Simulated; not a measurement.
# H_i (antibonding, by Br) (+1) in a 108-atom cell of BiBrO (P4/nmm)

Aim: the structure, spin and electronic states of H_i (antibonding, by Br) in BiBrO (P4/nmm) with charge +1. The model is a cell of 108 host atoms with 1 H put in.

Main program and level: unnamed code; plane-wave PAW DFT, PBEsol; relaxation and single points of a defect supercell at fixed charge in a uniform background.

### 1. The starting structure

The cell holds 109 atoms: 36 Bi, 36 Br, 36 O and 1 H. Its edges and angles: a = 11.715 Å, b = 11.715 Å, c = 16.678 Å, α = 90.0°, β = 90.0°, γ = 90.0°. It derives from BiBrO (space group P4/nmm). Nearest the centre at fractional (0.750, 0.584, 0.714): H109 at 0.00 Å, Br94 at 1.59 Å, Br105 at 2.40 Å, Bi104 at 2.69 Å, Br22 at 3.18 Å, Br106 at 3.18 Å, Br93 at 3.66 Å, Br69 at 3.66 Å. The cell carries charge +1.

Screening for the image-charge correction: ε∞ = (7.26, 7.26, 5.05), ε0 = (52.25, 52.25, 8.43), from a response run on this crystal (DFPT, PBEsol) at that run's own cell.

The cell's shortest repeat is 11.7 Å.

### 2. Geometry, PBEsol

Each atom starts 0.05 Å or so off its site in a random direction: a symmetric start keeps its symmetry, and would miss off-centre moves and Jahn–Teller distortions. Forces are taken at the zone centre alone. The cell holds 1 electron fewer than the neutral one, with a uniform background that keeps it neutral on the whole.

qp1.relax_smeared/input.yaml reads:

```yaml
crystal:
  lattice:
    - [3.90507521, 0.0, 0.0]
    - [0.0, 3.90507521, 0.0]
    - [0.0, 0.0, 8.33899773]
  atoms:
    - { symbol: Bi, position: [0.0, 0.5, 0.84960258] }
    - { symbol: Bi, position: [0.5, 0.0, 0.15039742] }
    - { symbol: Br, position: [0.5, 0.0, 0.66412126] }
    - { symbol: Br, position: [0.0, 0.5, 0.33587874] }
    - { symbol: O, position: [0.0, 0.0, 0.0] }
    - { symbol: O, position: [0.5, 0.5, 0.0] }
  supercell: [3, 3, 2]
  defects:
    - { interstitial: { symbol: H, position: [0.750345, 0.583678, 0.714088] } }
total_charge: 1
basis:
  ecutwfc: 420
  xc_grid: 2
hamiltonian:
  xc: pbesol
kpoints:
  mp_grid: { grid: [1, 1, 1] }
scf:
  occupations: { method: fermi_dirac, width: 0.01 }
  max_iter: 80
output:
  forces: true
  charged_corrections: { epsilon: [7.26, 7.26, 5.05], static_epsilon: [52.25, 52.25, 8.43] }
relax:
  f_tol: 0.01
  max_steps: 80
  random_displacement: { amplitude: 0.05, seed: 7 }
checkpoint:
  write: "../qp1.relax_smeared.run"
  compress: false
  write_wavefunctions: true
  write_every: 100000
```

Command:

```console
$ dft run input.yaml --threads 4 --pin off --max-ram 15073MiB --backend cpu --events-out ev --progress --plain --runs-dir out
```

Numbers of over 12 decimals in the logs are rounded to 6 here.

Log:

```text
[... repeated set-up lines and file paths are left out, and long positions are rounded to six places ...]
Engine: dft, aarch64-unknown-linux-gnu
Pseudopotentials: kind: paw
Pseudopotential: Bi, paw, valence charge 15, recommended cutoff 420 eV (normal), Bi.paw
Pseudopotential: Br, paw, valence charge 7, recommended cutoff 420 eV (normal), Br.paw
Pseudopotential: O, paw, valence charge 6, recommended cutoff 420 eV (normal), O.paw
Pseudopotential: H, paw, valence charge 1, recommended cutoff 420 eV (normal), H.paw
Functional definition: PBEsol
  exchange = pbesol_x
  correlation = pbesol_c
Crystal: 109 atoms, lattice volume = 2288.997 Å³
Basis set: ecut = 420 eV, 44687 PW (Γ), exchange–correlation on 160×160×240 points (8 copies of the dense FFT grid, shifted against one another)
Bands: 613, of which v1, the nominal top of the filled ones, is band 504 counted from 1 (503 counted from 0)
Symmetry: 1 space group operations
k-points: 1
Non-local potential: Bi, projectors of the file, l = 0: 2, l = 1: 2, l = 2: 2, l = 3: 2
Non-local potential: Br, projectors of the file, l = 0: 2, l = 1: 2, l = 2: 2
Non-local potential: O, projectors of the file, l = 0: 2, l = 1: 2, l = 2: 1
Non-local potential: H, projectors of the file, l = 0: 2, l = 1: 1
PAW form: soft (Blöchl's): semilocal exchange-correlation on the pseudo side does not see the compensation charge
PAW frozen core: Bi, regenerated for the run's functional, and the local potential with it (the file was generated under x = pbe(κ = 0.804, μ = 0.219515), c = pbe(β = 0.066725))
PAW frozen core: Br, regenerated for the run's functional, and the local potential with it (the file was generated under x = pbe(κ = 0.804, μ = 0.219515), c = pbe(β = 0.066725))
PAW frozen core: O, regenerated for the run's functional, and the local potential with it (the file was generated under x = pbe(κ = 0.804, μ = 0.219515), c = pbe(β = 0.066725))
PAW one-centre angular grid: Bi, 590 points (default); XC on 64 Gauss nodes
PAW one-centre angular grid: Br, 110 points (default); XC on 64 Gauss nodes
PAW one-centre angular grid: O, 110 points (default); XC on 64 Gauss nodes
PAW one-centre angular grid: H, 110 points (default); XC on 64 Gauss nodes
Initial density: superposition of atomic densities (neutral atoms scaled as one to the charged cell's electrons: chi_scale 0, normalization atom), corrected by the library's trained network
Initial wavefunctions: pseudopotential atomic-orbital guess
Functional: x = pbesol(κ = 0.804, μ = 0.123457), c = pbesol(β = 0.046)
SCF iter   1: F=—  HF=-559471.764775 eV  |F-HF|=—  |Δ(HF+E_count)|=         —  Δρ=8.17e-3  dr2=1.86e0  ethr=1.77e-3  ⟨swp⟩=7.0  Hψ=2711  notcnv=0
preconditioner: auto → Resta (q_TF=auto, 2.380 Å⁻¹)  ε∞=3.3  [insulator: Δε(μ)=1.735 eV  Ē_g=16.393 eV  σ=0.010 eV  W_gap=1.00  n_scr=512 (ndim 8)  ℏωp=24.6 eV  f_vac=0.020  D(μ)=0.00/eV (n_scr^D=0)  ε∞_Penn≈3.3]
SCF iter   2: F=—  HF=-559471.294943 eV  |F-HF|=—  |Δ(HF+E_count)|=   4.70e-1  Δρ=2.85e-3  dr2=3.21e-1  ethr=1.84e-4  ⟨swp⟩=2.0  Hψ=1031  notcnv=0  defer=105
SCF iter   3: F=—  HF=-559471.251251 eV  |F-HF|=—  |Δ(HF+E_count)|=   4.37e-2  Δρ=1.65e-3  dr2=5.93e-2  ethr=3.19e-5  ⟨swp⟩=3.0  Hψ=828  notcnv=0  defer=105
SCF iter   4: F=—  HF=-559471.242312 eV  |F-HF|=—  |Δ(HF+E_count)|=   8.94e-3  Δρ=6.06e-4  dr2=8.70e-3  ethr=5.89e-6  ⟨swp⟩=2.0  Hψ=728  notcnv=0  defer=105
SCF iter   5: F=—  HF=-559471.241366 eV  |F-HF|=—  |Δ(HF+E_count)|=   9.47e-4  Δρ=3.08e-4  dr2=2.49e-3  ethr=8.63e-7  ⟨swp⟩=3.0  Hψ=819  notcnv=0  defer=105
SCF iter   6: F=—  HF=-559471.241317 eV  |F-HF|=—  |Δ(HF+E_count)|=   4.89e-5  Δρ=1.13e-4  dr2=3.29e-4  ethr=2.47e-7  ⟨swp⟩=2.0  Hψ=962  notcnv=0  defer=105
SCF iter   7: F=—  HF=-559471.241282 eV  |F-HF|=—  |Δ(HF+E_count)|=   3.47e-5  Δρ=2.59e-5  dr2=1.90e-5  ethr=3.27e-8  ⟨swp⟩=2.0  Hψ=832  notcnv=0  defer=105
SCF iter   8: F=—  HF=-559471.241284 eV  |F-HF|=—  |Δ(HF+E_count)|=   2.21e-6  Δρ=1.43e-5  dr2=5.64e-6  ethr=1.89e-9  ⟨swp⟩=3.0  Hψ=839  notcnv=0  defer=105
SCF iter   9: F=-559471.241284 eV  HF=-559471.241284 eV  |F-HF|=8.23e-8  |Δ(HF+E_count)|=   1.11e-7  Δρ=3.88e-6  dr2=3.72e-7  ethr=2.48e-10  ⟨swp⟩=4.0  Hψ=1852  notcnv=0
SCF 1 converged in 9 iterations: F = -559471.241284 eV  dr2 = 3.72e-7
  greatest PAW one-centre occupation: 0.991 electrons in one spin orbital (limit 2), on the Bi atom at site 48 (counted from 0), in its partial waves of l = 2
relax step   1: F+E_penalty+E_count = -559471.24128423 eV  Δ(F+E_penalty+E_count) = +0.000e0 eV  max|allowed force component| = 1.302e0 eV/Å  Δτ_max = 0.0000 Å  (9 SCF iters, dr2 threshold 2.50e-6 eV, accepted)
[... the SCF cycles and remarks between the steps are left out from here to the last step ...]
relax step   2: F+E_penalty+E_count = -559472.57259387 eV  Δ(F+E_penalty+E_count) = -1.331e0 eV  max|allowed force component| = 5.865e-1 eV/Å  Δτ_max = 0.1944 Å  (7 SCF iters, dr2 threshold 1.00e-4 eV, accepted)
relax step   3: F+E_penalty+E_count = -559472.88410435 eV  Δ(F+E_penalty+E_count) = -3.115e-1 eV  max|allowed force component| = 4.100e-1 eV/Å  Δτ_max = 0.1948 Å  (6 SCF iters, dr2 threshold 2.15e-5 eV, accepted)
relax step   4: F+E_penalty+E_count = -559472.98970986 eV  Δ(F+E_penalty+E_count) = -1.056e-1 eV  max|allowed force component| = 4.258e-1 eV/Å  Δτ_max = 0.1455 Å  (6 SCF iters, dr2 threshold 3.41e-5 eV, accepted)
relax step   5: F+E_penalty+E_count = -559473.04959346 eV  Δ(F+E_penalty+E_count) = -5.988e-2 eV  max|allowed force component| = 1.779e-1 eV/Å  Δτ_max = 0.1945 Å  (6 SCF iters, dr2 threshold 8.86e-5 eV, accepted)
relax step   6: F+E_penalty+E_count = -559473.07727784 eV  Δ(F+E_penalty+E_count) = -2.768e-2 eV  max|allowed force component| = 1.311e-1 eV/Å  Δτ_max = 0.1067 Å  (6 SCF iters, dr2 threshold 5.52e-6 eV, accepted)
relax step   7: F+E_penalty+E_count = -559473.09414330 eV  Δ(F+E_penalty+E_count) = -1.687e-2 eV  max|allowed force component| = 2.721e-2 eV/Å  Δτ_max = 0.0705 Å  (7 SCF iters, dr2 threshold 3.00e-6 eV, accepted)
relax step   8: F+E_penalty+E_count = -559473.09522181 eV  Δ(F+E_penalty+E_count) = -1.079e-3 eV  max|allowed force component| = 1.812e-2 eV/Å  Δτ_max = 0.0150 Å  (8 SCF iters, accepted)
SCF iter   1: F=—  HF=-559473.095515 eV  |F-HF|=—  |Δ(HF+E_count)|=         —  Δρ=9.13e-5  dr2=2.00e-4  ethr=9.70e-8  ⟨swp⟩=6.0  Hψ=1605  notcnv=0  defer=101
SCF iter   2: F=—  HF=-559473.095472 eV  |F-HF|=—  |Δ(HF+E_count)|=   4.26e-5  Δρ=4.61e-5  dr2=3.43e-5  ethr=1.98e-8  ⟨swp⟩=2.0  Hψ=1085  notcnv=0  defer=101
SCF iter   3: F=—  HF=-559473.095556 eV  |F-HF|=—  |Δ(HF+E_count)|=   8.43e-5  Δρ=2.46e-5  dr2=1.55e-5  ethr=3.40e-9  ⟨swp⟩=3.0  Hψ=1016  notcnv=0  defer=101
SCF iter   4: F=—  HF=-559473.095554 eV  |F-HF|=—  |Δ(HF+E_count)|=   2.04e-6  Δρ=9.57e-6  dr2=2.02e-6  ethr=1.53e-9  ⟨swp⟩=2.0  Hψ=835  notcnv=0  defer=101
SCF iter   5: F=—  HF=-559473.095554 eV  |F-HF|=—  |Δ(HF+E_count)|=   1.44e-7  Δρ=2.24e-6  dr2=1.99e-7  ethr=2.01e-10  ⟨swp⟩=3.0  Hψ=785  notcnv=0  defer=101
SCF iter   6: F=-559473.095554 eV  HF=-559473.095554 eV  |F-HF|=1.16e-10  |Δ(HF+E_count)|=   3.26e-9  Δρ=7.71e-7  dr2=1.88e-8  ethr=9.92e-12  ⟨swp⟩=4.0  Hψ=1877  notcnv=0
SCF 9 converged in 6 iterations: F = -559473.095554 eV  dr2 = 1.88e-8
relax step   9: F+E_penalty+E_count = -559473.09555428 eV  Δ(F+E_penalty+E_count) = -3.325e-4 eV  max|allowed force component| = 7.871e-3 eV/Å  Δτ_max = 0.0035 Å  (6 SCF iters, accepted)
NSCF: frozen V_eff on 1 k-points
the band table was solved once a step of the walk had ended and its energy, with any forces and stress, was formed, with the checks that follow a solve (2008 applications of the Hamiltonian). They found nothing against the state; [...]
SCF converged after 6 iterations
Free energy (F): -559473.095554 eV
Harris-Foulkes:  -559473.095554 eV  (|F-HF|=1.16e-10)
Internal energy: -559473.095554 eV  (E = F + TS)
E sigma→0 (E₀):  -559473.095554 eV
Fermi energy:    8.162026 eV
--- Per-component energies (eV) ---
  E_band       = -4486.220446
  E_kinetic    = 21933.732508
  E_local      = -104337.251958  (includes V_loc(G=0)·N_el)
  E_nonlocal   = 24668.331632
  E_hartree    = 38824.763842
  E_xc         = -17485.494538
  E_vxc        = -12336.253414  (∫ρ·V_xc dr)
  E_paw        = -463126.498734  (= ΣΔE_a)
  E_vpaw       = -12064.375217  (= ΣTr[D̂ρ^β])
  E_aug_tail   = 0.070345  (compensation charges beyond the density's cutoff)
  E_ewald      = -59958.571828
  E_core_change = 7.823177  (= ΣΔE_core)
  E_smearing   = -0.000000  (= −TS)
  E_closure    = 0.000000  (closes the sum)
  E_deformation_potential = 13.989463  (in the stress; not in F)
  Σ components = -559473.095554   (vs F -559473.095554, Δ=0.00e0)
--- Forces (eV/Å), atoms counted from 1 ---
  atom   1  Bi    -0.00132600     0.00095667    -0.00244060
  atom   2  Bi     0.00210659     0.00109739    -0.00065011
  [... 19 atoms left out ...]
  atom  22  Br     0.00055001    -0.00003872     0.00045043
  [... 46 atoms left out ...]
  atom  69  Br     0.00043597    -0.00127449    -0.00230311
  [... 21 atoms left out ...]
  atom  91  Bi    -0.00105358     0.00062982     0.00296498
  [... 1 atom left out ...]
  atom  93  Br    -0.00057756    -0.00034433    -0.00222712
  atom  94  Br    -0.00787068    -0.00786495    -0.00686445
  [... 1 atom left out ...]
  atom  96  O     -0.00057079    -0.00062784    -0.00064783
  [... 7 atoms left out ...]
  atom 104  Bi     0.00258157     0.00147235     0.00159727
  atom 105  Br     0.00509161     0.00646715     0.00644022
  atom 106  Br    -0.00059475     0.00036686     0.00035522
  [... 2 atoms left out ...]
  atom 109  H      0.00046921     0.00063872    -0.00115455
  max |Σ_I F_I| component: 3.99e-5 eV/Å
--- Charged-cell corrections in eV (Makov–Payne, q = +1.000 e, ε = [52.250, 52.250, 8.430]) ---
  F (periodic)     = -559473.095554  (uncorrected; the corrections below are reported, never added to it)
  E_corr1          = +0.005527  (monopole, q²α_M/2ε̄L, of the cell on which ε is isotropic)
  F Makov-Payne    = -559473.090027  (F + E_corr1; no measured alignment; for a localised charge, not one spread in a band: unchecked)
  no potential alignment in this run, which stands beside a crystal: run the host's input off dft write-host-input, and read the two finished runs by dft place-levels (neither reads a slab, a wire or a sheet, whose cell leaves a vacuum)
--- Band table (eV) ---
  k-point 0: bands = ["-15.0271", "-15.0266", "-15.0168", "-15.0163", [... 605 left out ...] "13.7482", "13.8250", "13.8286", "13.8690"]
--- Relaxed structure (9 steps of the walk, 9 accepted, 0 SCFs on fresh bases) ---
  F+E_penalty+E_count = -559473.09555428 eV   max|allowed force component| = 7.871e-3 eV/Å
  atoms:
    - { symbol: Bi, position: [0.002347, 0.167300, 0.421804] }
    - { symbol: Bi, position: [0.166604, -0.000481, 0.077786] }
    [... 19 atoms left out ...]
    - { symbol: Br, position: [0.003145, 0.500633, 0.665192] }
    [... 46 atoms left out ...]
    - { symbol: Br, position: [0.497370, 0.665813, 0.834183] }
    [... 21 atoms left out ...]
    - { symbol: Bi, position: [0.662969, 0.495845, 0.928952] }
    [... 1 atom left out ...]
    - { symbol: Br, position: [0.832863, 0.330309, 0.834189] }
    - { symbol: Br, position: [0.674205, 0.507139, 0.681085] }
    [... 1 atom left out ...]
    - { symbol: O, position: [0.834694, 0.501205, 0.498614] }
    [... 7 atoms left out ...]
    - { symbol: Bi, position: [0.837555, 0.670527, 0.570367] }
    - { symbol: Br, position: [0.826469, 0.659318, 0.818328] }
    - { symbol: Br, position: [0.667711, 0.836087, 0.665198] }
    [... 2 atoms left out ...]
    - { symbol: H, position: [0.750324, 0.583206, 0.749741] }
```

It took 6 min on 4 threads of Arm Neoverse V1, shared host; peak memory 4 GiB.

The steps of the relaxation:

```tsv
step	energy less that of the first step (eV)	largest force component (eV/Å)
1	0.0000	1.3022
2	-1.3313	0.5865
3	-1.6428	0.4100
4	-1.7484	0.4258
5	-1.8083	0.1779
6	-1.8360	0.1311
7	-1.8529	0.0272
8	-1.8539	0.0181
9	-1.8543	0.0079
```

The atoms that moved most (Å, from the sites as typed, ahead of the random displacement, the mean shift of all atoms taken out):

```tsv
atom	dx	dy	dz	length
H109	-0.003	-0.004	0.594	0.595
Br105	-0.084	-0.084	-0.229	0.258
Br94	0.085	0.085	0.219	0.250
Bi104	0.046	0.047	-0.081	0.104
Bi91	-0.046	-0.047	0.069	0.096
Bi68	-0.011	0.050	-0.051	0.073
Bi92	0.050	-0.011	-0.051	0.073
Bi56	-0.029	-0.028	-0.060	0.072
```

The largest force component ends at 0.0079 eV/Å, within the tolerance of 0.01 eV/Å. The energy fell by 1.85 eV, counted from the randomly displaced start.

Neighbours of H109 at the end:

```tsv
atom	distance (Å)
Br105	1.703
Br94	1.703
Bi91	3.321
Bi104	3.323
Br93	3.420
Br22	3.420
Br106	3.421
Br69	3.421
```

Among the atoms that came to bonding distance: Br105–H109 1.70 Å (from 2.40).

(Continued in part 2 of 2.)

[Logs are printed without paths, hosts, clocks, repeated set-up lines and the standing remarks that a program may print on its own settings, such as how far it seeks lower states.]

[Hosts, paths, dates, database ids (printed as entryN), source tags and the programs' standing remarks are cut or masked in the printed files.]

[A defect's name tells the site on which it was built; relaxed atoms can leave that site.]

[For some hosts the program warned that the k-mesh of the response run may be too coarse for force constants and the static dielectric constant; such warnings are not shown here.]
